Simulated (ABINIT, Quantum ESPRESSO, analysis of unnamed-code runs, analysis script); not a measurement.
## AlH3 (R-3c):V_H, transition levels from a 64-atom cell (Quantum ESPRESSO)

Aim: transition levels and formation energies of V_H in AlH3 (R-3c), from a cell of 64 host atoms with 1 H taken out.

Main program and level: Quantum ESPRESSO 7.5; Quantum ESPRESSO plane-wave DFT, PBEsol, GBRV 1.5 PBEsol potentials.

**1. The structure**

The cell holds 63 atoms: 16 Al and 47 H. Its edges and angles: a = 9.315 Å, b = 9.315 Å, c = 9.315 Å, α = 55.6°, β = 55.6°, γ = 55.6°. It derives from AlH3 (space group R-3c). Nearest the centre at fractional (0.375, 0.549, 0.701): Al57 at 1.72 Å, Al25 at 1.72 Å, H30 at 2.42 Å, H23 at 2.42 Å, H13 at 2.42 Å, H28 at 2.42 Å, H55 at 2.46 Å, H31 at 2.46 Å.

Structure file:

```
CELL_PARAMETERS angstrom
4.34408 2.50806 7.84861
-4.34408 2.50806 7.84861
0.00000 -5.01612 7.84861
ATOMIC_POSITIONS crystal
Al 0.25000 0.25000 0.25000
Al 0.00000 0.00000 0.00000
H 0.20133 0.37500 0.04867
H 0.37500 0.04867 0.20133
H 0.45133 0.29867 0.12500
H 0.12500 0.45133 0.29867
H 0.29867 0.12500 0.45133
H 0.04867 0.20133 0.37500
Al 0.25000 0.25000 0.75000
Al 0.00000 0.00000 0.50000
H 0.20133 0.37500 0.54867
H 0.37500 0.04867 0.70133
H 0.45133 0.29867 0.62500
H 0.12500 0.45133 0.79867
H 0.29867 0.12500 0.95133
H 0.04867 0.20133 0.87500
Al 0.25000 0.75000 0.25000
Al 0.00000 0.50000 0.00000
H 0.20133 0.87500 0.04867
H 0.37500 0.54867 0.20133
H 0.45133 0.79867 0.12500
H 0.12500 0.95133 0.29867
H 0.29867 0.62500 0.45133
H 0.04867 0.70133 0.37500
Al 0.25000 0.75000 0.75000
Al 0.00000 0.50000 0.50000
H 0.20133 0.87500 0.54867
H 0.45133 0.79867 0.62500
H 0.12500 0.95133 0.79867
H 0.29867 0.62500 0.95133
H 0.04867 0.70133 0.87500
Al 0.75000 0.25000 0.25000
Al 0.50000 0.00000 0.00000
H 0.70133 0.37500 0.04867
H 0.87500 0.04867 0.20133
H 0.95133 0.29867 0.12500
H 0.62500 0.45133 0.29867
H 0.79867 0.12500 0.45133
H 0.54867 0.20133 0.37500
Al 0.75000 0.25000 0.75000
Al 0.50000 0.00000 0.50000
H 0.70133 0.37500 0.54867
H 0.87500 0.04867 0.70133
H 0.95133 0.29867 0.62500
H 0.62500 0.45133 0.79867
H 0.79867 0.12500 0.95133
H 0.54867 0.20133 0.87500
Al 0.75000 0.75000 0.25000
Al 0.50000 0.50000 0.00000
H 0.70133 0.87500 0.04867
H 0.87500 0.54867 0.20133
H 0.95133 0.79867 0.12500
H 0.62500 0.95133 0.29867
H 0.79867 0.62500 0.45133
H 0.54867 0.70133 0.37500
Al 0.75000 0.75000 0.75000
Al 0.50000 0.50000 0.50000
H 0.70133 0.87500 0.54867
H 0.87500 0.54867 0.70133
H 0.95133 0.79867 0.62500
H 0.62500 0.95133 0.79867
H 0.79867 0.62500 0.95133
H 0.54867 0.70133 0.87500
```

Known beforehand: the electronic dielectric constant, (5.00, 5.00, 5.21) along x, y and z, and the static one, (11.75, 11.75, 14.61) along x, y and z, from a response run on this crystal (DFPT, PBEsol, ph.x of Quantum ESPRESSO) at that run's own cell.

The cell's shortest repeat is 8.7 Å.

**2. Quantum ESPRESSO: the charge states**

Each charge needs its own total energy at its own relaxed structure. The first state starts from small random displacements of the atoms near the defect, and the others from the structure of a charge already relaxed. A uniform background keeps charged cells neutral.

Method: Quantum ESPRESSO plane-wave DFT, PBEsol, GBRV 1.5 PBEsol potentials. One state in full; the table below says how the others differ.

File pw.in:

```
&CONTROL
  calculation = 'relax'
  prefix = 'pwscf'
  outdir = './tmp'
  pseudo_dir = './pseudo'
  tprnfor = .true.
  disk_io = 'low'
  nstep = 70
  forc_conv_thr = 0.00078
  etot_conv_thr = 0.0001
/
&SYSTEM
  ibrav = 0
  nat = 63
  ntyp = 2
  ecutwfc = 40
  ecutrho = 324
  nbnd = 52
  occupations = 'fixed'
  tot_charge = -1
  nosym = .true.
/
&ELECTRONS
  conv_thr = 6d-08
  electron_maxstep = 100
  mixing_beta = 0.5
/
&IONS
  ion_dynamics = 'bfgs'
/
ATOMIC_SPECIES
Al    26.9815 al_pbesol_v1.uspp.F.UPF
H      1.0080 h_pbesol_v1.4.uspp.F.UPF
CELL_PARAMETERS angstrom
   4.3440843242    2.5080583060    7.8486105122
  -4.3440843242    2.5080583060    7.8486105122
   0.0000000000   -5.0161164122    7.8486105112
ATOMIC_POSITIONS crystal
Al     0.2500000000    0.2500000000    0.2500000000
Al     0.0000000000    0.0000000000    0.0000000000
[... 10 atom lines left out ...]
H      0.4495473038    0.2947535082    0.6317938522
H      0.1301057926    0.4462630393    0.8011619514
[... 8 atom lines left out ...]
H      0.2962251783    0.6268429289    0.4467049936
[... 1 atom line left out ...]
Al     0.2517902265    0.7431541847    0.7519893138
[... 1 atom line left out ...]
H      0.1946442406    0.8763170309    0.5529490678
H      0.4548980598    0.7964713543    0.6196763800
[... 1 atom line left out ...]
H      0.2978479665    0.6201666947    0.9512854345
H      0.0444613025    0.7058849205    0.8782739470
[... 10 atom lines left out ...]
H      0.6973838346    0.3786312522    0.5448130526
[... 2 atom lines left out ...]
H      0.6271723075    0.4447938335    0.7992618933
[... 9 atom lines left out ...]
H      0.5537444965    0.6985250310    0.3701206330
[... 1 atom line left out ...]
Al     0.5036955273    0.5027329869    0.4932910027
[... 5 atom lines left out ...]
H      0.5486721696    0.7013278304    0.8750000000
K_POINTS crystal
1
0.25 0.25 0.25 1.0
```

File pp_potential.in:

```
&INPUTPP
  prefix = 'pwscf'
  outdir = './tmp'
  filplot = 'potential.dat'
  plot_num = 11
/
&PLOT
  nfile = 1
  filepp(1) = 'potential.dat'
  iflag = 3
  output_format = 6
  fileout = 'potential.cube'
/
```

Run with:

```sh
$ OMP_NUM_THREADS=1 mpirun -n 4 pw.x -in pw.in > pw.out
$ OMP_NUM_THREADS=1 mpirun -n 4 pp.x -in pp_potential.in > pp_potential.out
```

Output:

```text
[shortened: banners, details of potentials and solvers, and blank lines are left out]
     bravais-lattice index     =            0
     lattice parameter (alat)  =      17.6021  a.u.
     unit-cell volume          =    3462.3941 (a.u.)^3
     number of atoms/cell      =           63
     number of atomic types    =            2
     number of electrons       =        96.00
     number of Kohn-Sham states=           52
     kinetic-energy cutoff     =      40.0000  Ry
     charge density cutoff     =     324.0000  Ry
     scf convergence threshold =      6.0E-08
     mixing beta               =       0.5000
     number of iterations used =            8  plain     mixing
     energy convergence thresh.=      1.0E-04
     force convergence thresh. =      7.8E-04
     Exchange-correlation= SLA  PW   PSX  PSC
                           (   1   4  10   8   0   0   0)
     nstep                     =           70
     crystal axes: (cart. coord. in units of alat)
               a(1) = (   0.466373   0.269260   0.842612 )
               a(2) = (  -0.466373   0.269260   0.842612 )
               a(3) = (   0.000000  -0.538521   0.842612 )
     PseudoPot. # 1 for Al read from file:
     al_pbesol_v1.uspp.F.UPF
     Pseudo is Ultrasoft + core correction, Zval =  3.0
[...]
PseudoPot. # 2 for H  read from file:
     h_pbesol_v1.4.uspp.F.UPF
     Pseudo is Ultrasoft, Zval =  1.0
     atomic species   valence    mass     pseudopotential
     Al                3.00    26.98150     Al( 1.00)
     H                 1.00     1.00800     H ( 1.00)
     No symmetry found
     site n.     atom                  positions (alat units)
[...]
k = 0.0000-0.0000 0.2967 ( 14823 PWs)   bands (ev):
    -7.4520  -6.3596  -5.3330  -5.3243  -5.2920  -5.1293  -5.0992  -4.9750
[...]
highest occupied, lowest unoccupied level (ev):     4.1553    4.5068
!    total energy              =    -160.15673182 Ry
     estimated scf accuracy    <       0.00000001 Ry
[...]
convergence has been achieved in  10 iterations
     Forces acting on atoms (cartesian axes, Ry/au):
     atom    1 type  1   force =     0.00017999    0.00330315   -0.00213277
[...]
Total force =     0.120674     Total SCF correction =     0.000079
[...]
number of scf cycles    =   1
     number of bfgs steps    =   0
     energy             new  =    -160.1567318176 Ry
     new trust radius        =       0.0597394253 bohr
[...]
ATOMIC_POSITIONS (crystal)
Al               0.2500791859        0.2500572605        0.2497197558
[...]
Self-consistent Calculation
[...]
k = 0.0000-0.0000 0.2967 ( 14823 PWs)   bands (ev):
    -7.4062  -6.3202  -5.2796  -5.2467  -5.2105  -5.0905  -5.0547  -4.9134
[...]
highest occupied, lowest unoccupied level (ev):     3.1557    4.4744
!    total energy              =    -160.21646831 Ry
[...]
convergence has been achieved in   6 iterations
     Forces acting on atoms (cartesian axes, Ry/au):
     atom    1 type  1   force =     0.00012262   -0.00001388    0.00008108
[...]
Total force =     0.003454     Total SCF correction =     0.000009
[...]
bfgs converged in  24 scf cycles and  23 bfgs steps
[...]
End of BFGS Geometry Optimization
     Final energy             =    -160.2164683082 Ry
[...]
ATOMIC_POSITIONS (crystal)
Al               0.2498083566        0.2500811578        0.2491719466
[...]
JOB DONE.
```

The job ended after 3.2 min (4 MPI ranks of Arm Neoverse V2, shared host; peak memory 0.79 GiB).

The runs, on 4 MPI ranks of Arm Neoverse V2, shared host:

```
charge  moment held (μB)                      k-points  occupations    outcome  force calls  largest force component (eV/Å)     time
    −1           no spin        one point at (¼, ¼, ¼)        fixed  converged           24                           0.018  3.2 min
    −1           no spin  2×2×2 shifted by half a step        fixed  converged            1                           0.090     28 s
    +1           no spin        one point at (¼, ¼, ¼)        fixed  converged           31                           0.018    4 min
    +1           no spin  2×2×2 shifted by half a step        fixed  converged            1                            0.13     27 s
     0                 1        one point at (¼, ¼, ¼)        fixed  converged           20                           0.016  5.6 min
     0                 1  2×2×2 shifted by half a step        fixed  converged            1                           0.081     72 s
```

**3. Corrections and levels**

A charged cell interacts with its periodic copies and the background. The energy of a point charge, screened by the host's static dielectric constant, removes the leading part. The potential at far atoms (Gaussian weight of 0.7 Å), less the host's and less the model's, gives a shift, which enters times the charge.

The host is the defect-free supercell at the same k-points; band edges come from the unit cell, dense mesh. Chemical potentials: Al (fcc) and H (H2 molecule), in the same program.

Quantum ESPRESSO, by state, in eV:

```
charge  moment (μB)  energy over the host, electrons at the valence top  point-charge term  shift at far sites  its spread  correction
    −1            0                                              19.043              0.206               0.067       0.091       0.139
    +1            0                                              14.419              0.206              -0.058       0.134       0.148
     0            1                                              16.948              0.000               0.004       0.027       0.000
```

Potentials at atomic sites for charge −1, some of the atoms:

```
atom  distance from the model charge, at the starting site (Å)  potential less the host's (eV)  point-charge model (eV)
Al25                                                     1.430                           0.452                    0.392
 H28                                                     2.432                           0.204                    0.098
 H45                                                     2.473                           0.024                    0.090
  H3                                                     2.612                          -0.075                    0.044
 H29                                                     3.288                           0.712                   -0.016
 H54                                                     3.498                           0.004                   -0.030
Al48                                                     3.897                          -0.002                   -0.054
 Al1                                                     4.005                          -0.114                   -0.054
 H44                                                     4.282                          -0.033                   -0.061
 H53                                                     4.298                           0.048                   -0.070
  H4                                                     4.322                          -0.051                   -0.053
 H38                                                     4.359                           0.021                   -0.071
 H12                                                     4.632                           0.027                   -0.051
 H19                                                     4.663                          -0.036                   -0.070
 Al2                                                     4.747                           0.036                   -0.081
  H8                                                     4.949                          -0.051                   -0.070
```

Levels between the charges obtained, the lowest state of each, in eV from the valence top:

```
 level  corrected  uncorrected
(+1/0)      2.381        2.529
(0/−1)      2.234        2.095
```

Limit set by the element alone; other compounds of these elements are not counted. Chemical potentials from the elements' reference states: Al 0.00 eV, H -0.05 eV. Formation energies (Al-rich), with the Fermi level at the valence top and at the conduction bottom (gap 2.31 eV):

```
charge  at valence top (eV)  at conduction bottom (eV)  correction included (eV)
    +1                -1.08                       1.23                      0.15
     0                 1.30                       1.30                      0.00
    −1                 3.54                       1.23                      0.14
```

Fermi level (eV), lowest formation energy (eV) and a bar from the least value:
```
     0.00      -1.08 
     0.21      -0.87 ###
     0.42      -0.66 #####
     0.63      -0.45 ########
     0.84      -0.24 ###########
     1.05      -0.03 ##############
     1.26       0.18 ################
     1.47       0.39 ###################
     1.68       0.60 ######################
     1.89       0.81 #########################
     2.10       1.02 ###########################
     2.31       1.23 ##############################
```

Limit set by the element alone; other compounds of these elements are not counted. Chemical potentials from the elements' reference states: H 0.00 eV, Al -0.16 eV. Formation energies (H-rich), with the Fermi level at the valence top and at the conduction bottom (gap 2.31 eV):

```
charge  at valence top (eV)  at conduction bottom (eV)  correction included (eV)
    +1                -1.02                       1.28                      0.15
     0                 1.36                       1.36                      0.00
    −1                 3.59                       1.28                      0.14
```

| Fermi level (eV) | lowest formation energy (eV) |
| --- | --- |
| 0.00 | -1.02 |
| 0.21 | -0.81 |
| 0.42 | -0.61 |
| 0.63 | -0.40 |
| 0.84 | -0.19 |
| 1.05 | 0.02 |
| 1.26 | 0.23 |
| 1.47 | 0.44 |
| 1.68 | 0.65 |
| 1.89 | 0.86 |
| 2.10 | 1.07 |
| 2.31 | 1.28 |

**4. Summary of results**

- gap of the host: 2.31 eV
- formation energy at charge plus 1, Fermi level at the valence top, the exchanged atoms from their elements: -1.02 eV

With Quantum ESPRESSO, V_H has no stable level inside the gap between charges −1 and +1, with (+1/−1) at 2.31 (just past the conduction bottom) eV from the valence top, in a gap of 2.31 eV (charges −1 to +1 were run). The largest correction, 0.148 eV at charge +1, is 0.206 eV from the point charge and -0.058 eV from the shift. Of the steps between neighbouring charges, (+1/0) (2.38 eV) lies outside the gap. Where such a step puts a carrier into a host band, it costs more at these k-points than at the band edge (no band-filling term is applied), and its value means little; where the carrier stays bound, the too small gap or a large relaxation puts the step outside. The step into charge 0 lies higher than the step out of it, so by these energies that charge is never the lowest (negative-U order). (0/−1) stands at 2.23 eV corrected and at 2.09 eV with the shift of the neutral cell alone; the second value is within 0.25 eV of a band edge or past it. The correction assumes a bound carrier. (+1/−1) lies within 0.15 eV of a band edge, inside the error of the method. The potential shift scatters over the far sites; times the charge that is up to 0.13 eV, a measure of how far the corrections hold. At the relaxations' single k-point the defect-free supercell missed the unit cell's energy by 0.02 eV an atom, so the energies were taken again on a 2×2×2 mesh, where forces reach 0.13 eV/Å: the structures are not quite minima there. Under Al-rich conditions the lowest formation energy of the charges run is negative for Fermi levels from 0.00 to 1.08 eV. Under H-rich conditions the lowest formation energy of the charges run is negative for Fermi levels from 0.00 to 1.02 eV. The elemental reference is the H2 molecule, taken at 0 K, with no correction of the binding and no zero-point energy. Keep in mind: periodic copies of the defect are only 8.7 Å apart; PBEsol makes the gap too small and tends to spread out bound carriers; force components of up to 0.13 eV/Å remain in a run at the final settings.

[Logs are printed without paths, hosts, clocks, repeated set-up lines and the standing remarks that a program may print on its own settings, such as how far it seeks lower states.]

[Hosts, paths, dates, database ids (printed as entryN), source tags and the programs' standing remarks are cut or masked in the printed files.]

[Where a table of states has a column of steps, it counts the stored structures, which are thinned; the runs took as many ionic steps or more.]

[For some hosts the program warned that the k-mesh of the response run may be too coarse for force constants and the static dielectric constant; such warnings are not shown here.]
